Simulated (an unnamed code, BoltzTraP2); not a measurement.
# AlP: deformation potentials from strained cells

Wanted: volume and shear deformation potentials of AlP, with elastic constants from the same runs. The cell was relaxed beforehand at this level; its volume lies 2.1 % under that of the starting entry.

Main program and level: unnamed code; DFT LDA, scalar-relativistic, plane waves, PAW.

## 1. The structure

Symmetry: P6_3mc, No. 186, hexagonal system. Conventional cell: a = 3.835 Å, b = 3.835 Å, c = 6.298 Å, α = 90.00°, β = 90.00°, γ = 120.00°. Nearest to Al lie 4 P at 2.35 to 2.36 Å. Nearest to P lie 4 Al at 2.35 to 2.36 Å. Farther neighbours are not listed.

## 2. Tight relaxation

The runs that follow take small differences, which need a base closer to rest than an ordinary relaxation gives.

Input file input.yaml:

```yaml
crystal:
  lattice:
    - [3.8347049651, -2.865e-07, 0.0]
    - [-1.9173522344, 3.3209520591, 0.0]
    - [0.0, 0.0, 6.2984148742]
  atoms:
    - { symbol: Al, position: [0.3333333333, 0.6666666667, 0.0001392002] }
    - { symbol: Al, position: [0.6666666667, 0.3333333333, 0.5001392002] }
    - { symbol: P, position: [0.3333333333, 0.6666666667, 0.3748607998] }
    - { symbol: P, position: [0.6666666667, 0.3333333333, 0.8748607998] }
kpoints:
  mp_grid: { grid: [9, 9, 4] }
hamiltonian:
  xc: lda
scf:
  occupations: { method: fixed }
output:
  forces: true
  stress: true
  eigenvalues: true
relax:
  adjacent_minimum: "off"
  f_tol: 0.001
  max_steps: 60
  cell: { stress_tol: 0.01 }
```

Started as:

```console
$ dft run input.yaml --threads 2 --pin off --max-ram 5120MiB --backend cpu --events-out ev --progress --plain --runs-dir out
```

Numbers of over 12 decimals in the logs are rounded to 6 here.

The program printed:

```text
Engine: dft, x86_64-unknown-linux-gnu
Pseudopotentials: kind: paw
Pseudopotential: Al, paw, valence charge 3, recommended cutoff 420 eV (normal), Al.paw
Pseudopotential: P, paw, valence charge 5, recommended cutoff 420 eV (normal), P.paw
Functional definition: SPW92
  exchange = slater_x
  correlation = pw_c
Crystal: 4 atoms, lattice volume = 80.209 Å³
Basis set: ecut = 420 eV, 1569 PW (Γ)
[...]
cell:  # Å, volume = 80.2141 Å³
    - [3.834749, -2.8652272809336743e-7, 0]
    - [-1.917374, 3.320990, 0]
    - [0.0, 0.0, 6.298633]
  atoms:
    - { symbol: Al, position: [0.333333, 0.666667, 0.000139708] }
    - { symbol: Al, position: [0.666667, 0.333333, 0.500140] }
    - { symbol: P, position: [0.333333, 0.666667, 0.374860] }
    - { symbol: P, position: [0.666667, 0.333333, 0.874860] }
[key lines of the parts left out:]
SCF converged after 4 iterations
Free energy (F): -2480.071121 eV
Fermi energy:    5.111251 eV
P = ⅓ Tr σ = 0.0017 GPa (0.017 kbar)
```

It took 5.1 s on 2 threads of Intel Xeon Platinum 8375C at 2.90GHz (Ice Lake), shared host; peak memory 0.41 GiB.

Little changed from the start: no atom moved by 0.005 Å and no cell edge by 0.1 %.

Numbers from this step:

| Property | Result |
| --- | --- |
| free energy | -2480.0711 eV |
| pressure | 0.001697 GPa |
| energy per atom | -620.0178 eV |
| volume per atom | 20.05 Å³ |
| VBM k | 0, 0, 0 |
| CBM k | 0, 0.4444, 0 |
| gap on the ground-state mesh | 1.827 eV |
| direct gap on the ground-state mesh | 2.337 eV |

## 3. Effective masses

The curvature is taken from levels at small steps around each extremum, in 13 directions and at two step lengths.

Input file input.yaml:

```yaml
crystal:
  lattice:
    - [3.8347485795, -2.865e-07, 0.0]
    - [-1.9173740416, 3.3209898302, 0.0]
    - [0.0, 0.0, 6.2986331728]
  atoms:
    - { symbol: Al, position: [0.3333333333, 0.6666666667, 0.0001397083] }
    - { symbol: Al, position: [0.6666666667, 0.3333333333, 0.5001397083] }
    - { symbol: P, position: [0.3333333333, 0.6666666667, 0.3748602917] }
    - { symbol: P, position: [0.6666666667, 0.3333333333, 0.8748602917] }
kpoints:
  mp_grid: { grid: [9, 9, 4] }
hamiltonian:
  xc: lda
scf:
  occupations: { method: gaussian, width: 0.01 }
  n_extra_bands: 10
output:
  eigenvalues: true
  eigenstates:
    kpoints:
      - [0.0, -0.5, 0.0]
      - [0.004882554, -0.502441276, 0.0]
      - [0.0, -0.495771584, 0.0]
      - [0.0, -0.5, 0.008019669]
      - [0.003452486, -0.498736302, 0.0]
      - [0.003452487, -0.504716184, 0.0]
      - [0.003452487, -0.501726243, 0.005670762]
      - [0.003452487, -0.501726243, -0.005670762]
      [... 204 more points cut here ...]
checkpoint:
  read: start.run
  write: ck
  compress: false
  write_wavefunctions: false
  write_every: 100000
```

The program printed:

```text
[...]
Crystal: 4 atoms, lattice volume = 80.214 Å³
Basis set: ecut = 420 eV, 1569 PW (Γ)
Bands: 18, of which v1, the nominal top of the filled ones, is band 8 counted from 1 (7 counted from 0)
Symmetry: 12 space group operations
[...]
k-points: 36 of 324 (time reversal used)
[...]
--- Band table (eV; the first three rows and the last of 36) ---
  k-point 0: bands = [... 4 lower, 4.1645, 4.9870, 5.1113, 5.1113, 7.4485, 8.3521, 9.2828, 9.2828, ... 6 higher]
  k-point 1: bands = [... 4 lower, 4.2815, 4.2815, 4.9460, 4.9460, 7.6662, 8.9942, 9.3897, 9.3897, ... 6 higher]
  k-point 2: bands = [... 4 lower, 4.5901, 4.5901, 4.5901, 4.5901, 8.2787, 8.2787, 9.7978, 9.7978, ... 6 higher]
  k-point 35: bands = [... 4 lower, 1.5366, 1.5366, 3.8464, 3.8464, 8.1166, 8.1166, 9.6913, 9.6913, ... 6 higher]
[key lines of the parts left out:]
SCF converged after 6 iterations
Free energy (F): -2480.071121 eV
Fermi energy:    6.024522 eV
```

The job ended after 9.2 s (2 threads; peak memory 0.42 GiB).

Numbers from this step:

```yaml
gap: 1.786 eV
least_direct_gap_at_the_extrema: 2.337 eV
```

Principal masses from central differences at 0.008 and 0.03 1/Å; none where several bands meet, where no mass tensor could be fitted or where the gap at the point is too small for a parabola; further search points (duplicates, points on the flank of a listed extremum, points without a mass tensor) are left out. Band extrema:

```csv
band,point,k1,k2,k3,valleys in the zone,degeneracy,E - E_VBM (eV),direct gap there (eV),m1 (m_e),m2 (m_e),m3 (m_e),DOS mass of one valley (m_e),conductivity mass (m_e),non-parabolicity (1/eV)
conduction,M,0,-0.5,0,3,1,1.786,2.657,0.132,1.02,1.02,0.516,0.314,-
conduction,K,0.3333,0.3333,0,2,1,2.034,4.556,0.276,0.468,0.468,0.393,0.38,-
valence,Γ,0,0,0,1,2,0,2.337,-,-,-,-,-,-
```

The refined gap is 1.786 eV, 41 meV under the value on the ground-state mesh, which misses an extremum.

## 4. Strained cell: uniform, +0.5 %

Uniform scaling of the cell gives the volume potentials and the stiffness against it.

The cell differs from the one that the last finished run ended in (a 3.835 → 3.854 Å, b 3.835 → 3.854 Å, c 6.299 → 6.330 Å).

Input file input.yaml:

```yaml
crystal:
  lattice:
    - [3.8539223224, -2.88e-07, 0.0]
    - [-1.9269609118, 3.3375947794, 0.0]
    - [0.0, 0.0, 6.3301263387]
  atoms:
    - { symbol: Al, position: [0.3333333333, 0.6666666667, 0.0001397083] }
    - { symbol: Al, position: [0.6666666667, 0.3333333333, 0.5001397083] }
    - { symbol: P, position: [0.3333333333, 0.6666666667, 0.3748602917] }
    - { symbol: P, position: [0.6666666667, 0.3333333333, 0.8748602917] }
kpoints:
  mp_grid: { grid: [6, 6, 4] }
hamiltonian:
  xc: lda
scf:
  occupations: { method: gaussian, width: 0.01 }
  n_extra_bands: 8
output:
  forces: true
  stress: true
  eigenvalues: true
  eigenstates:
    kpoints:
      - [0.5, 0.5, 0.0]
      - [0.0, 0.5, 0.0]
      - [0.5, 0.0, 0.0]
      - [0.5, 0.5, -0.369872802]
      - [0.0, 0.5, -0.369872802]
      - [0.5, 0.0, -0.369872802]
      - [0.333333333, 0.333333333, 0.0]
      - [0.0, 0.0, 0.0]
  write_potential: true
  volumetric_format: npy
relax:
  adjacent_minimum: "off"
  f_tol: 0.002
  max_steps: 30
```

The program printed:

```text
[...]
--- Relaxed structure (3 steps of the walk, 3 accepted, 0 SCFs on fresh bases) ---
  F+E_penalty+E_count = -2480.05619624 eV   max|allowed force component| = 1.354e-7 eV/Å
  atoms:
    - { symbol: Al, position: [0.333333, 0.666667, 9.761337217840827e-5] }
    - { symbol: Al, position: [0.666667, 0.333333, 0.500098] }
    - { symbol: P, position: [0.333333, 0.666667, 0.374902] }
    - { symbol: P, position: [0.666667, 0.333333, 0.874902] }
[key lines of the parts left out:]
SCF converged after 7 iterations
Free energy (F): -2480.056196 eV
Fermi energy:    5.865118 eV
P = ⅓ Tr σ = -1.2815 GPa (-12.815 kbar)
```

Run time: 4 s. Hardware: 2 threads; peak memory 0.38 GiB; 7.6 s of CPU time.

Hardly anything moved in the relaxation; the energy changed by under 0.2 meV an atom.

From the run's Fermi level; bands 1 to 8 are filled. Levels at the listed points:

```csv
k1,k2,k3,band 6 (eV),band 7 (eV),band 8 (eV),band 9 (eV),band 10 (eV),band 11 (eV)
0.5,0.5,0,-3.103,-2.986,-1.759,0.8985,2.363,2.978
0,0.5,0,-3.103,-2.986,-1.759,0.8985,2.363,2.978
0.5,0,0,-3.103,-2.986,-1.759,0.8985,2.363,2.978
0.5,0.5,-0.3699,-2.787,-2.296,-2.275,1.036,1.321,2.632
0,0.5,-0.3699,-2.787,-2.296,-2.275,1.036,1.321,2.632
0.5,0,-0.3699,-2.787,-2.296,-2.275,1.036,1.321,2.632
0.3333,0.3333,0,-3.541,-3.541,-3.378,1.174,5.141,5.141
0,0,0,-1.018,-0.8984,-0.8984,1.388,2.218,3.258
```

The pressure is -1.28 GPa.

## 5. Strained cell: uniform, -0.5 %

The same strain reversed: the difference of the two runs gives the linear term.

The cell differs from the one that the last finished run ended in (a 3.854 → 3.816 Å, b 3.854 → 3.816 Å, c 6.330 → 6.267 Å).

input.yaml, as its differences from that of step 4:

```diff
@@ -2,5 +2,5 @@
   lattice:
-    - [3.8539223224, -2.88e-07, 0.0]
-    - [-1.9269609118, 3.3375947794, 0.0]
-    - [0.0, 0.0, 6.3301263387]
+    - [3.8155748366, -2.851e-07, 0.0]
+    - [-1.9077871714, 3.3043848811, 0.0]
+    - [0.0, 0.0, 6.2671400069]
   atoms:
```

The program printed:

```text
[...]
Crystal: 4 atoms, lattice volume = 79.017 Å³
Basis set: ecut = 420 eV, 1521 PW (Γ)
Bands: 16, of which v1, the nominal top of the filled ones, is band 8 counted from 1 (7 counted from 0)
Symmetry: 12 space group operations
[...]
k-points: 21 of 144 (time reversal used)
[...]
--- Relaxed structure (1 steps of the walk, 1 accepted, 0 SCFs on fresh bases) ---
  F+E_penalty+E_count = -2480.05562779 eV   max|allowed force component| = 3.773e-4 eV/Å
  atoms:
    - { symbol: Al, position: [0.333333, 0.666667, 0.000139708] }
    - { symbol: Al, position: [0.666667, 0.333333, 0.5001397083] }
    - { symbol: P, position: [0.333333, 0.666667, 0.374860] }
    - { symbol: P, position: [0.666667, 0.333333, 0.874860] }
[key lines of the parts left out:]
SCF converged after 6 iterations
Free energy (F): -2480.055628 eV
Fermi energy:    6.148284 eV
P = ⅓ Tr σ = 1.4245 GPa (14.245 kbar)
```

Elapsed: 1.7 s, on 2 threads; peak memory 0.39 GiB; 3.3 s of CPU time.

Hardly anything moved in the relaxation; the energy changed by under 0.2 meV an atom.

From the run's Fermi level; bands 1 to 8 are filled. Levels at the listed points:

| k1 | k2 | k3 | band 6 (eV) | band 7 (eV) | band 8 (eV) | band 9 (eV) | band 10 (eV) | band 11 (eV) |
| --- | --- | --- | --- | --- | --- | --- | --- | --- |
| 0.5 | 0.5 | 0 | -3.156 | -3.054 | -1.767 | 0.8841 | 2.385 | 3.059 |
| 0 | 0.5 | 0 | -3.156 | -3.054 | -1.767 | 0.8841 | 2.385 | 3.059 |
| 0.5 | 0 | 0 | -3.156 | -3.054 | -1.767 | 0.8841 | 2.385 | 3.059 |
| 0.5 | 0.5 | -0.3699 | -2.83 | -2.325 | -2.301 | 1.057 | 1.329 | 2.649 |
| 0 | 0.5 | -0.3699 | -2.83 | -2.325 | -2.301 | 1.057 | 1.329 | 2.649 |
| 0.5 | 0 | -0.3699 | -2.83 | -2.325 | -2.301 | 1.057 | 1.329 | 2.649 |
| 0.3333 | 0.3333 | 0 | -3.617 | -3.617 | -3.451 | 1.108 | 5.192 | 5.298 |
| 0 | 0 | 0 | -1.011 | -0.884 | -0.884 | 1.5 | 2.481 | 3.298 |

The pressure is 1.42 GPa.

## 6. Strained cell: along x, +0.5 %

A stretch along x gives the potentials and stresses for that axis.

The cell differs from the one that the last finished run ended in (a 3.816 → 3.854 Å, b 3.816 → 3.840 Å, c 6.267 → 6.299 Å).

input.yaml, as its differences from that of step 5:

```diff
@@ -2,5 +2,5 @@
   lattice:
-    - [3.8155748366, -2.851e-07, 0.0]
-    - [-1.9077871714, 3.3043848811, 0.0]
-    - [0.0, 0.0, 6.2671400069]
+    - [3.8539223224, -2.865e-07, 0.0]
+    - [-1.9269609118, 3.3209898302, 0.0]
+    - [0.0, 0.0, 6.2986331728]
   atoms:
```

The program printed:

```text
[...]
--- Relaxed structure (3 steps of the walk, 3 accepted, 0 SCFs on fresh bases) ---
  F+E_penalty+E_count = -2480.06016825 eV   max|allowed force component| = 4.862e-5 eV/Å
  atoms:
    - { symbol: Al, position: [0.333438, 0.666877, -8.130290144990259e-5] }
    - { symbol: Al, position: [0.666562, 0.333123, 0.499919] }
    - { symbol: P, position: [0.332645, 0.665290, 0.375081] }
    - { symbol: P, position: [0.667355, 0.334710, 0.875081] }
[key lines of the parts left out:]
SCF converged after 6 iterations
Free energy (F): -2480.060168 eV
Fermi energy:    5.938958 eV
P = ⅓ Tr σ = -0.4172 GPa (-4.172 kbar)
```

Elapsed: 7.1 s, on 2 threads; peak memory 0.43 GiB; 14 s of CPU time.

No atom moved by 0.005 Å in the relaxation.

From the run's Fermi level; bands 1 to 8 are filled. Levels at the listed points:

```csv
k1,k2,k3,band 6 (eV),band 7 (eV),band 8 (eV),band 9 (eV),band 10 (eV),band 11 (eV)
0.5,0.5,0,-3.095,-2.992,-1.729,0.9194,2.414,3.05
0,0.5,0,-3.144,-2.974,-1.773,0.8653,2.363,3.002
0.5,0,0,-3.095,-2.992,-1.729,0.9194,2.414,3.05
0.5,0.5,-0.3699,-2.774,-2.277,-2.254,1.076,1.353,2.668
0,0.5,-0.3699,-2.823,-2.3,-2.272,1.058,1.305,2.646
0.5,0,-0.3699,-2.774,-2.277,-2.254,1.076,1.353,2.668
0.3333,0.3333,0,-3.548,-3.545,-3.376,1.179,5.161,5.228
0,0,0,-0.9821,-0.8952,-0.8653,1.418,2.335,3.255
```

## 7. Strained cell: along x, -0.5 %

The same strain reversed: the difference of the two runs gives the linear term.

The cell differs from the one that the last finished run ended in (a 3.854 → 3.816 Å, b 3.840 → 3.830 Å, γ 120.1 → 119.9°).

input.yaml, as its differences from that of step 6:

```diff
@@ -2,4 +2,4 @@
   lattice:
-    - [3.8539223224, -2.865e-07, 0.0]
-    - [-1.9269609118, 3.3209898302, 0.0]
+    - [3.8155748366, -2.865e-07, 0.0]
+    - [-1.9077871714, 3.3209898302, 0.0]
     - [0.0, 0.0, 6.2986331728]
```

The program printed:

```text
[...]
Crystal: 4 atoms, lattice volume = 79.813 Å³
Basis set: ecut = 420 eV, 1545 PW (Γ)
Bands: 16, of which v1, the nominal top of the filled ones, is band 8 counted from 1 (7 counted from 0)
Symmetry: 4 space group operations
[...]
k-points: 39 of 144 (time reversal used)
[...]
--- Relaxed structure (3 steps of the walk, 3 accepted, 0 SCFs on fresh bases) ---
  F+E_penalty+E_count = -2480.05983482 eV   max|allowed force component| = 6.060e-4 eV/Å
  atoms:
    - { symbol: Al, position: [0.333255, 0.666511, 0.000331558] }
    - { symbol: Al, position: [0.666745, 0.333489, 0.500332] }
    - { symbol: P, position: [0.334009, 0.668019, 0.374668] }
    - { symbol: P, position: [0.665991, 0.331981, 0.874668] }
[key lines of the parts left out:]
SCF converged after 6 iterations
Free energy (F): -2480.059835 eV
Fermi energy:    6.061279 eV
P = ⅓ Tr σ = 0.4798 GPa (4.798 kbar)
```

The job ended after 6.5 s (2 threads; peak memory 0.42 GiB; 13 s of CPU time).

Hardly anything moved in the relaxation; the energy changed by under 0.2 meV an atom.

From the run's Fermi level; bands 1 to 8 are filled. Levels at the listed points:

```
    k1      k2       k3  band 6 (eV)  band 7 (eV)  band 8 (eV)  band 9 (eV)  band 10 (eV)  band 11 (eV)
   0.5     0.5        0       -3.153       -3.036       -1.786       0.8749         2.346         2.998
     0     0.5        0       -3.102       -3.055        -1.74         0.93         2.395         3.048
   0.5       0        0       -3.153       -3.036       -1.786       0.8749         2.346         2.998
   0.5     0.5  -0.3699       -2.832       -2.332       -2.311        1.028         1.309         2.624
     0     0.5  -0.3699       -2.782       -2.338       -2.263        1.046         1.359         2.648
   0.5       0  -0.3699       -2.832       -2.332       -2.311        1.028         1.309         2.624
0.3333  0.3333        0       -3.602       -3.599       -3.441        1.115         5.172         5.222
     0       0        0       -1.037      -0.9066      -0.8749        1.479         2.371         3.265
```

## 8. Strained cell: along z, +0.5 %

A stretch along z gives the potentials and stresses for that axis.

The cell differs from the one that the last finished run ended in (a 3.816 → 3.835 Å, c 6.299 → 6.330 Å; other edges change by under 0.2 %).

input.yaml, as its differences from that of step 7:

```diff
@@ -2,5 +2,5 @@
   lattice:
-    - [3.8155748366, -2.865e-07, 0.0]
-    - [-1.9077871714, 3.3209898302, 0.0]
-    - [0.0, 0.0, 6.2986331728]
+    - [3.8347485795, -2.865e-07, 0.0]
+    - [-1.9173740416, 3.3209898302, 0.0]
+    - [0.0, 0.0, 6.3301263387]
   atoms:
```

The program printed:

```text
[...]
Crystal: 4 atoms, lattice volume = 80.615 Å³
Basis set: ecut = 420 eV, 1581 PW (Γ)
Bands: 16, of which v1, the nominal top of the filled ones, is band 8 counted from 1 (7 counted from 0)
Symmetry: 12 space group operations
[...]
k-points: 21 of 144 (time reversal used)
[...]
--- Relaxed structure (3 steps of the walk, 3 accepted, 0 SCFs on fresh bases) ---
  F+E_penalty+E_count = -2480.05975169 eV   max|allowed force component| = 9.850e-5 eV/Å
  atoms:
    - { symbol: Al, position: [0.333333, 0.666667, 0.000496599] }
    - { symbol: Al, position: [0.666667, 0.333333, 0.500497] }
    - { symbol: P, position: [0.333333, 0.666667, 0.374503] }
    - { symbol: P, position: [0.666667, 0.333333, 0.874503] }
[key lines of the parts left out:]
SCF converged after 6 iterations
Free energy (F): -2480.059752 eV
Fermi energy:    5.977012 eV
P = ⅓ Tr σ = -0.4234 GPa (-4.234 kbar)
```

The job ended after 4 s (2 threads; peak memory 0.4 GiB).

(Continued in part 2 of 2.)

[Launcher and loader lines and one remark on files are left out of these logs.]

[Logs are printed without paths, hosts, clocks, repeated set-up lines and the standing remarks that a program may print on its own settings, such as how far it seeks lower states.]

[Hosts, paths, dates, database ids (printed as entryN), source tags and the programs' standing remarks are cut or masked in the printed files.]
